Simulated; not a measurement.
**BP (F-43m): modes against biaxial strain in the (001) plane**

Wanted: the shifts of the zone-centre modes of BP (F-43m) with strain.

Program: an electronic-structure code. Level of theory: DFT LDA, scalar-relativistic, plane waves, PAW; PAW set soft_1. Results are calculated unless marked as measured.

Report form: the programs' logs are mostly left out.

### 1. The starting structure

Symmetry: F-43m, No. 216, cubic system. Conventional cell: a = 4.538 Å, b = 4.538 Å, c = 4.538 Å, α = 90.00°, β = 90.00°, γ = 90.00°. Nearest to B lie 4 P at 1.97 Å. Nearest to P lie 4 B at 1.97 Å. Farther neighbours are not listed.

### 2. Relaxation

The cell and atoms are relaxed, since residual forces and stress would shift the frequencies.

Input file input.yaml:

```yaml
crystal:
  lattice:
    - [0.0, 2.269, 2.269]
    - [2.269, 0.0, 2.269]
    - [2.269, 2.269, 0.0]
  atoms:
    - { symbol: B, position: [0.0, 0.0, 0.0] }
    - { symbol: P, position: [0.75, 0.75, 0.75] }
kpoints:
  mp_grid: { grid: [10, 10, 10] }
hamiltonian:
  xc: lda
  pseudopotentials: { kind: paw, paw: { folder: soft_1 }, xc_functional: pbe }
scf:
  occupations: { method: gaussian, width: 0.02 }
output:
  forces: true
  stress: true
  eigenvalues: true
relax:
  adjacent_minimum: "off"
  f_tol: 0.005
  max_steps: 80
  cell: { stress_tol: 0.05 }
```

Run with:

```bash
dft run input.yaml --threads 4 --pin off --max-ram 10240MiB --backend cpu --events-out ev --progress --plain --runs-dir out
```

Run time: 3.3 s. Hardware: 4 threads of Arm Neoverse N1, shared host; peak memory 0.28 GiB; 12 s of CPU time.

Step by step:

| step | energy less that of the first step (eV) | largest force component (eV/Å) | pressure (GPa) | volume (Å³) |
| --- | --- | --- | --- | --- |
| 1 | 0.0000 | 0.0000 | -5.21 | 23.36 |
| 2 | -0.0099 | 0.0000 | -2.38 | 22.96 |
| 3 | -0.0125 | 0.0000 | 0.11 | 22.63 |
| 4 | -0.0125 | 0.0000 | 0.00 | 22.64 |
| 5* | -0.0121 | 0.0000 | -0.03 | 22.64 |

Relaxation steps marked * repeat the geometry before them on a plane-wave basis chosen anew for their cell, so energy and pressure can jump there.

The run keeps the 24 symmetry operations that it works with, so distortions that break them were not tested.

| conventional cell, symmetrised | before | after | change |
| --- | --- | --- | --- |
| a (Å) | 4.538 | 4.491 | -1.0 % |
| b (Å) | 4.538 | 4.491 | -1.0 % |
| c (Å) | 4.538 | 4.491 | -1.0 % |
| volume (Å³/atom) | 11.68 | 11.32 | -3.1 % |

The relaxed structure:

```xyz
2
Lattice="0.0000 2.2454 2.2454 2.2454 0.0000 2.2454 2.2454 2.2454 0.0000" Properties=species:S:1:pos:R:3 pbc="T T T"
B     0.0000    0.0000    0.0000
P     3.3681    3.3681    3.3681
```

This step gave:

```
pressure          : -0.02551 GPa
gap on the k-mesh : 1.150 eV
volume per atom   : 11.32 Å³
```

In this step the volume went from 11.68 to 11.32 Å³/atom.

### 3. Tight relaxation

Phonons need small forces and stress, so the relaxation is finished with tight tolerances on 12×12×12 k points.

Input file input.yaml:

```yaml
crystal:
  lattice:
    - [0.0, 2.2454114928, 2.2454114928]
    - [2.2454114928, 0.0, 2.2454114928]
    - [2.2454114928, 2.2454114928, 0.0]
  atoms:
    - { symbol: B, position: [0.0, 0.0, 0.0] }
    - { symbol: P, position: [0.75, 0.75, 0.75] }
kpoints:
  mp_grid: { grid: [12, 12, 12] }
hamiltonian:
  xc: lda
  pseudopotentials: { kind: paw, paw: { folder: soft_1 }, xc_functional: pbe }
scf:
  occupations: { method: fixed }
output:
  forces: true
  stress: true
  eigenvalues: true
  write_density: true
  write_potential: true
  elf: true
  volumetric_format: npy
relax:
  adjacent_minimum: "off"
  f_tol: 0.001
  max_steps: 60
  cell: { stress_tol: 0.01 }
```

Elapsed: 3.5 s, on 4 threads; peak memory 0.29 GiB.

Little changed from the start: no atom moved by 0.005 Å and no cell edge by 0.1 %.

Numbers from this step:

```
pressure          : 6.44e-5 GPa
gap on the k-mesh : 1.144 eV
```

Electrostatic potential energy in the ac plane of a cell with a along [110], b along [-110] and c along [001] of the cube at fractional y = 0.000, with atoms of B and P within 0.2 Å of it. With pseudopotentials it is smooth inside the atoms' cores, unlike the true potential.

Values in eV, 7 rows by 16 columns, each cell a mean:
```
-24  -8   8  11  11  10   1 -20 -24  -8   8  11  11  10   1 -20
  8  10  12  13  13  12  11   9   8  10  12  13  13  12  11   9
 11  12  12  12  12  12  12  12  11  12  12  12  12  12  12  12
 12  11   8   4   3   6  10  12  12  11   8   4   3   6  10  12
 11   7 -12 -34 -36 -24   1  10  11   7 -12 -34 -36 -24   1  10
  3   3 -17 -39 -40 -30  -2   4   3   3 -17 -39 -40 -30  -2   4
-30 -15   2  -4  -6   1  -4 -27 -30 -15   2  -4  -6   1  -4 -27
```
Columns run along a (6.4 Å; values clipped at the 3rd and 97th percentile), rows up along c (4.5 Å), edges of the conventional cell, whose origin can differ from the input's. Atoms in or near the plane, at fractional coordinates: B at (0.50, 0.00), B at (0.00, 0.00), P at (0.75, 0.25), P at (0.25, 0.25).

ELF in the ac plane of a cell with a along [110], b along [-110] and c along [001] of the cube at fractional y = 0.000, with atoms of B and P within 0.2 Å of it. It is the smooth field of the valence electrons, not physical close to the nuclei.

Ten even steps from '0' (0.02) to '9' (0.93), each cell a mean:
```
135423541135423541
553100245553100245
541000135541000135
210000012210000012
000010000000010000
001343200001343200
013676520013676520
135433542135433542
467200575467200575
689613897689613897
489967996489967996
048867871048867871
```
Columns run along a (6.4 Å), rows up along c (4.5 Å), edges of the conventional cell, whose origin can differ from the input's. Atoms in or near the plane, at fractional coordinates: B at (0.50, 0.00), B at (0.00, 0.00), P at (0.75, 0.25), P at (0.25, 0.25).

Valence density in the ac plane of a cell with a along [110], b along [-110] and c along [001] of the cube at fractional y = 0.000, with atoms of B and P within 0.2 Å of it. It is the smooth field of the valence electrons, not physical close to the nuclei.

Values in e/Å³, 7 rows by 16 columns, each cell a mean:
```
0.62 0.51 0.28 0.16 0.14 0.22 0.41 0.60 0.62 0.51 0.28 0.16 0.14 0.22 0.41 0.60
0.32 0.22 0.11 0.06 0.05 0.08 0.17 0.29 0.32 0.22 0.11 0.06 0.05 0.08 0.17 0.29
0.10 0.09 0.08 0.09 0.09 0.09 0.09 0.10 0.10 0.09 0.08 0.09 0.09 0.09 0.09 0.10
0.06 0.10 0.21 0.35 0.39 0.27 0.14 0.07 0.06 0.10 0.21 0.35 0.39 0.27 0.14 0.07
0.15 0.27 0.50 0.49 0.44 0.53 0.37 0.18 0.15 0.27 0.50 0.49 0.44 0.53 0.37 0.18
0.47 0.63 0.84 0.50 0.34 0.77 0.74 0.51 0.47 0.63 0.84 0.50 0.34 0.77 0.74 0.51
0.62 0.80 0.71 0.58 0.54 0.65 0.78 0.73 0.62 0.80 0.71 0.58 0.54 0.65 0.78 0.73
```
Columns run along a (6.4 Å), rows up along c (4.5 Å), edges of the conventional cell, whose origin can differ from the input's. Atoms in or near the plane, at fractional coordinates: B at (0.50, 0.00), B at (0.00, 0.00), P at (0.75, 0.25), P at (0.25, 0.25).

The forces vanish by symmetry and the pressure is 0.000 GPa, within the tolerances set. The cell now holds 11.32 Å³/atom.

### 4. Modes at rest

The modes at rest are the reference of the series, and the response to a field gives the dielectric tensor and the Born charges.

input.yaml, the sections that differ from step 3:

```yaml
crystal:
  lattice:
    - [0.0, 2.24529122, 2.24529122]
    - [2.24529122, 0.0, 2.24529122]
    - [2.24529122, 2.24529122, 0.0]
  atoms:
    - { symbol: B, position: [0.0, 0.0, 0.0] }
    - { symbol: P, position: [0.75, 0.75, 0.75] }
output:
  eigenvalues: true
phonons:
  method: dfpt
  dielectric: true
  rigid_motions: translations
# kpoints, hamiltonian, scf: as in step 3
# relax: removed
```

It took 17 s on 4 threads; peak memory 0.5 GiB.

Numbers from this step:

```
sum-rule residual before enforcement                    : 2.55e-4 eV/Å²
miss of the charge sum rule                             : 2.39e-5 e
estimated error of the dielectric tensor                : 0.02525
estimated error of the Born charges                     : 0.005466 e
point group                                             : -43m
highest optical mode at the zone centre (no LO-TO term) : 820.9 cm⁻¹
lowest optical zone-centre mode                         : 820.9 cm⁻¹
mean high-frequency dielectric constant                 : 9.184
largest Born charge (third of the trace)                : -0.6403 e
mean static dielectric constant                         : 9.349
top of the zone-centre spectrum with the field          : 828.2 cm⁻¹
```

Without the LO-TO term. Patterns of degenerate modes are one choice out of their space. The modes at Γ (shares of kinetic energy by element, %):

| mode | frequency (cm⁻¹) | symmetry | B % | P % |
| --- | --- | --- | --- | --- |
| 1 | 0.0 | acoustic | 26 | 74 |
| 2 | 0.0 | acoustic | 26 | 74 |
| 3 | 0.0 | acoustic | 26 | 74 |
| 4 | 820.9 | T2 | 74 | 26 |
| 5 | 820.9 | T2 | 74 | 26 |
| 6 | 820.9 | T2 | 74 | 26 |

Displacements in mode 4 (820.9 cm⁻¹), the largest set to 1:
```
B1   0.00  1.00  0.34
P2   0.00 -0.35 -0.12
```

Optical modes at the zone centre, without and with the macroscopic field of the longitudinal modes; each column is sorted by frequency, so a row need not hold one and the same mode. Modes with and without the field, by row:

| rank among optical modes | no field (cm⁻¹) | q along (1, 0, 0) (cm⁻¹) |
| --- | --- | --- |
| 1 | 820.9 | 820.9 |
| 2 | 820.9 | 820.9 |
| 3 | 820.9 | 828.2 |

Born charge (rows field, columns displacement) (e), principal values of the symmetric part by kind of site:

| atom | atoms with these values | low | middle | high | mean |
| --- | --- | --- | --- | --- | --- |
| B1 | 1 | -0.6403 | -0.6403 | -0.6403 | -0.6403 |
| P2 | 1 | 0.6403 | 0.6403 | 0.6403 | 0.6403 |

In full for B1:

```
-0.6403  0.0000  0.0000
 0.0000 -0.6403  0.0000
 0.0000  0.0000 -0.6403
```

High-frequency dielectric tensor:

```
9.18 0.00 0.00
0.00 9.18 0.00
0.00 0.00 9.18
```

Static dielectric tensor (ions relaxed, fixed cell):

```
9.35 0.00 0.00
0.00 9.35 0.00
0.00 0.00 9.35
```

Transverse modes. Lines of the infrared spectrum (strongest = 100):

| position (cm⁻¹) | label | relative intensity |
| --- | --- | --- |
| 821 | T2 | 100 |

Before it was imposed, the acoustic sum rule was missed by 2.6e-4 eV/Å² and the charge sum rule by 2.4e-5 e. Small misses are needed for a sound result but don't prove that mesh and cutoff are converged. The lowest optical mode is real, 821 cm⁻¹.

### 5. A member of the series: biaxial strain of +4 % in the (001) plane

The cell takes a biaxial strain of +4 % in the (001) plane. The strained lengths are held, while the rest of the cell and the atoms relax.

input.yaml, the sections that differ from step 4:

```yaml
crystal:
  lattice:
    - [0.0, 2.3351028688, 2.213458824]
    - [2.3351028688, 0.0, 2.213458824]
    - [2.3351028688, 2.3351028688, 0.0]
  atoms:
    - { symbol: B, position: [0.0, 0.0, 0.0] }
    - { symbol: P, position: [0.75, 0.75, 0.75] }
  conventional_axes: [[-1, 1, 1], [1, -1, 1], [1, 1, -1]]
scf:
  occupations: { method: gaussian, width: 0.02 }
output:
  forces: true
  stress: true
  eigenvalues: true
relax:
  adjacent_minimum: "off"
  f_tol: 0.001
  max_steps: 60
  cell: { stress_tol: 0.01, fix: [a, b, gamma] }
# kpoints, hamiltonian: as in step 4
# phonons: removed
```

Run time: 7.1 s. Hardware: 4 threads; peak memory 0.33 GiB; 27 s of CPU time.

The steps of the relaxation:

| step | energy less that of the first step (eV) | largest force component (eV/Å) | pressure (GPa) | volume (Å³) |
| --- | --- | --- | --- | --- |
| 1 | 0.0000 | 0.0000 | -10.01 | 24.14 |
| 2 | -0.0006 | 0.0000 | -9.43 | 24.04 |
| 3 | -0.0006 | 0.0000 | -9.35 | 24.02 |
| 4* | -0.0005 | 0.0000 | -9.35 | 24.02 |

Relaxation steps marked * repeat the geometry before them on a plane-wave basis chosen anew for their cell, so energy and pressure can jump there.

Forces are held to the 8 operations that the run works with; a distortion that breaks them can't arise in this run.

| conventional cell, symmetrised | before | after | change |
| --- | --- | --- | --- |
| a (Å) | 3.302 | 3.302 | +0.0 % |
| b (Å) | 3.302 | 3.302 | +0.0 % |
| c (Å) | 4.427 | 4.405 | -0.5 % |
| volume (Å³/atom) | 12.07 | 12.01 | -0.5 % |

The relaxed structure:

```cif
data_structure
_symmetry_space_group_name_H-M 'P 1'
_symmetry_Int_Tables_number 1
_cell_length_a 3.2101
_cell_length_b 3.2101
_cell_length_c 3.3023
_cell_angle_alpha 59.045
_cell_angle_beta 59.045
_cell_angle_gamma 61.910
_cell_volume 24.02
loop_
_atom_site_label
_atom_site_type_symbol
_atom_site_fract_x
_atom_site_fract_y
_atom_site_fract_z
_atom_site_occupancy
B1 B 0.00000 0.00000 0.00000 1
P2 P 0.75000 0.75000 0.75000 1
```

Numbers from this step:

| Item | Value |
| --- | --- |
| pressure | -9.354 GPa |
| gap on the k-mesh | 0.3729 eV |
| volume per atom | 12.01 Å³ |

The forces vanish by symmetry.

### 6. Zone-centre modes of the member: biaxial strain of +4 % in the (001) plane

The zone-centre modes follow for biaxial strain of +4 % in the (001) plane, with the response to a field.

input.yaml, the sections that differ from step 5:

```yaml
crystal:
  lattice:
    - [0.0, 2.3351028688, 2.2027247902]
    - [2.3351028688, 0.0, 2.2027247902]
    - [2.3351028688, 2.3351028688, 0.0]
  atoms:
    - { symbol: B, position: [0.0, 0.0, 0.0] }
    - { symbol: P, position: [0.75, 0.75, 0.75] }
scf:
  occupations: { method: fixed }
output:
  eigenvalues: true
phonons:
  method: dfpt
  dielectric: true
  rigid_motions: translations
# kpoints, hamiltonian: as in step 5
# relax: removed
```

Elapsed: 56 s, on 4 threads; peak memory 0.97 GiB; 3.5 min of CPU time.

Numbers from this step:

| Quantity | Value |
| --- | --- |
| sum-rule residual before enforcement | 2.43e-4 eV/Å² |
| miss of the charge sum rule | 2.73e-5 e |
| estimated error of the dielectric tensor | 0.02588 |
| estimated error of the Born charges | 0.005437 e |
| point group | -42m |
| highest optical mode at the zone centre (no LO-TO term) | 775.2 cm⁻¹ |
| lowest optical zone-centre mode | 766.2 cm⁻¹ |
| mean high-frequency dielectric constant | 9.304 |
| largest Born charge (third of the trace) | -0.4391 e |
| mean static dielectric constant | 9.387 |
| top of the zone-centre spectrum with the field | 779.7 cm⁻¹ |

Without the LO-TO term. Patterns of degenerate modes are one choice out of their space. Modes at Γ, with each element's share of the kinetic energy:

| mode | frequency (cm⁻¹) | symmetry | B % | P % |
| --- | --- | --- | --- | --- |
| 1 | 0.0 | acoustic | 26 | 74 |
| 2 | 0.0 | acoustic | 26 | 74 |
| 3 | 0.0 | acoustic | 26 | 74 |
| 4 | 766.2 | E | 74 | 26 |
| 5 | 766.2 | E | 74 | 26 |
| 6 | 775.2 | B2 | 74 | 26 |

Transverse modes. Infrared lines, with heights relative to the strongest:

| position (cm⁻¹) | label | relative intensity |
| --- | --- | --- |
| 766 | E | 100 |
| 775 | B2 | 69 |

Without the LO-TO term the lowest optical mode is real, 766 cm⁻¹, and the highest lies at 775.2 cm⁻¹.

Between step 4 and this run (strain 4 %) the value for the highest optical mode at the zone centre (no LO-TO term) moves from 821 cm⁻¹ to 775 cm⁻¹ (-6 %).

### 7. Relaxation of a member: biaxial strain of -4 % in the (001) plane

The cell takes a biaxial strain of -4 % in the (001) plane. The strained lengths are held, while the rest of the cell and the atoms relax.

input.yaml, the sections that differ from step 6:

```yaml
crystal:
  lattice:
    - [0.0, 2.1554795712, 2.2769677831]
    - [2.1554795712, 0.0, 2.2769677831]
    - [2.1554795712, 2.1554795712, 0.0]
  atoms:
    - { symbol: B, position: [0.0, 0.0, 0.0] }
    - { symbol: P, position: [0.75, 0.75, 0.75] }
  conventional_axes: [[-1, 1, 1], [1, -1, 1], [1, 1, -1]]
scf:
  occupations: { method: gaussian, width: 0.02 }
output:
  forces: true
  stress: true
  eigenvalues: true
relax:
  adjacent_minimum: "off"
  f_tol: 0.001
  max_steps: 60
  cell: { stress_tol: 0.01, fix: [a, b, gamma] }
# kpoints, hamiltonian: as in step 6
# phonons: removed
```

The job ended after 9.7 s (4 threads; peak memory 0.32 GiB; 36 s of CPU time).

(Part 1 of 2 ends here.)

[Logs are printed without paths, hosts, clocks, repeated set-up lines and the standing remarks that a program may print on its own settings, such as how far it seeks lower states.]

[Hosts, paths, dates, database ids (printed as entryN), source tags and the programs' standing remarks are cut or masked in the printed files.]
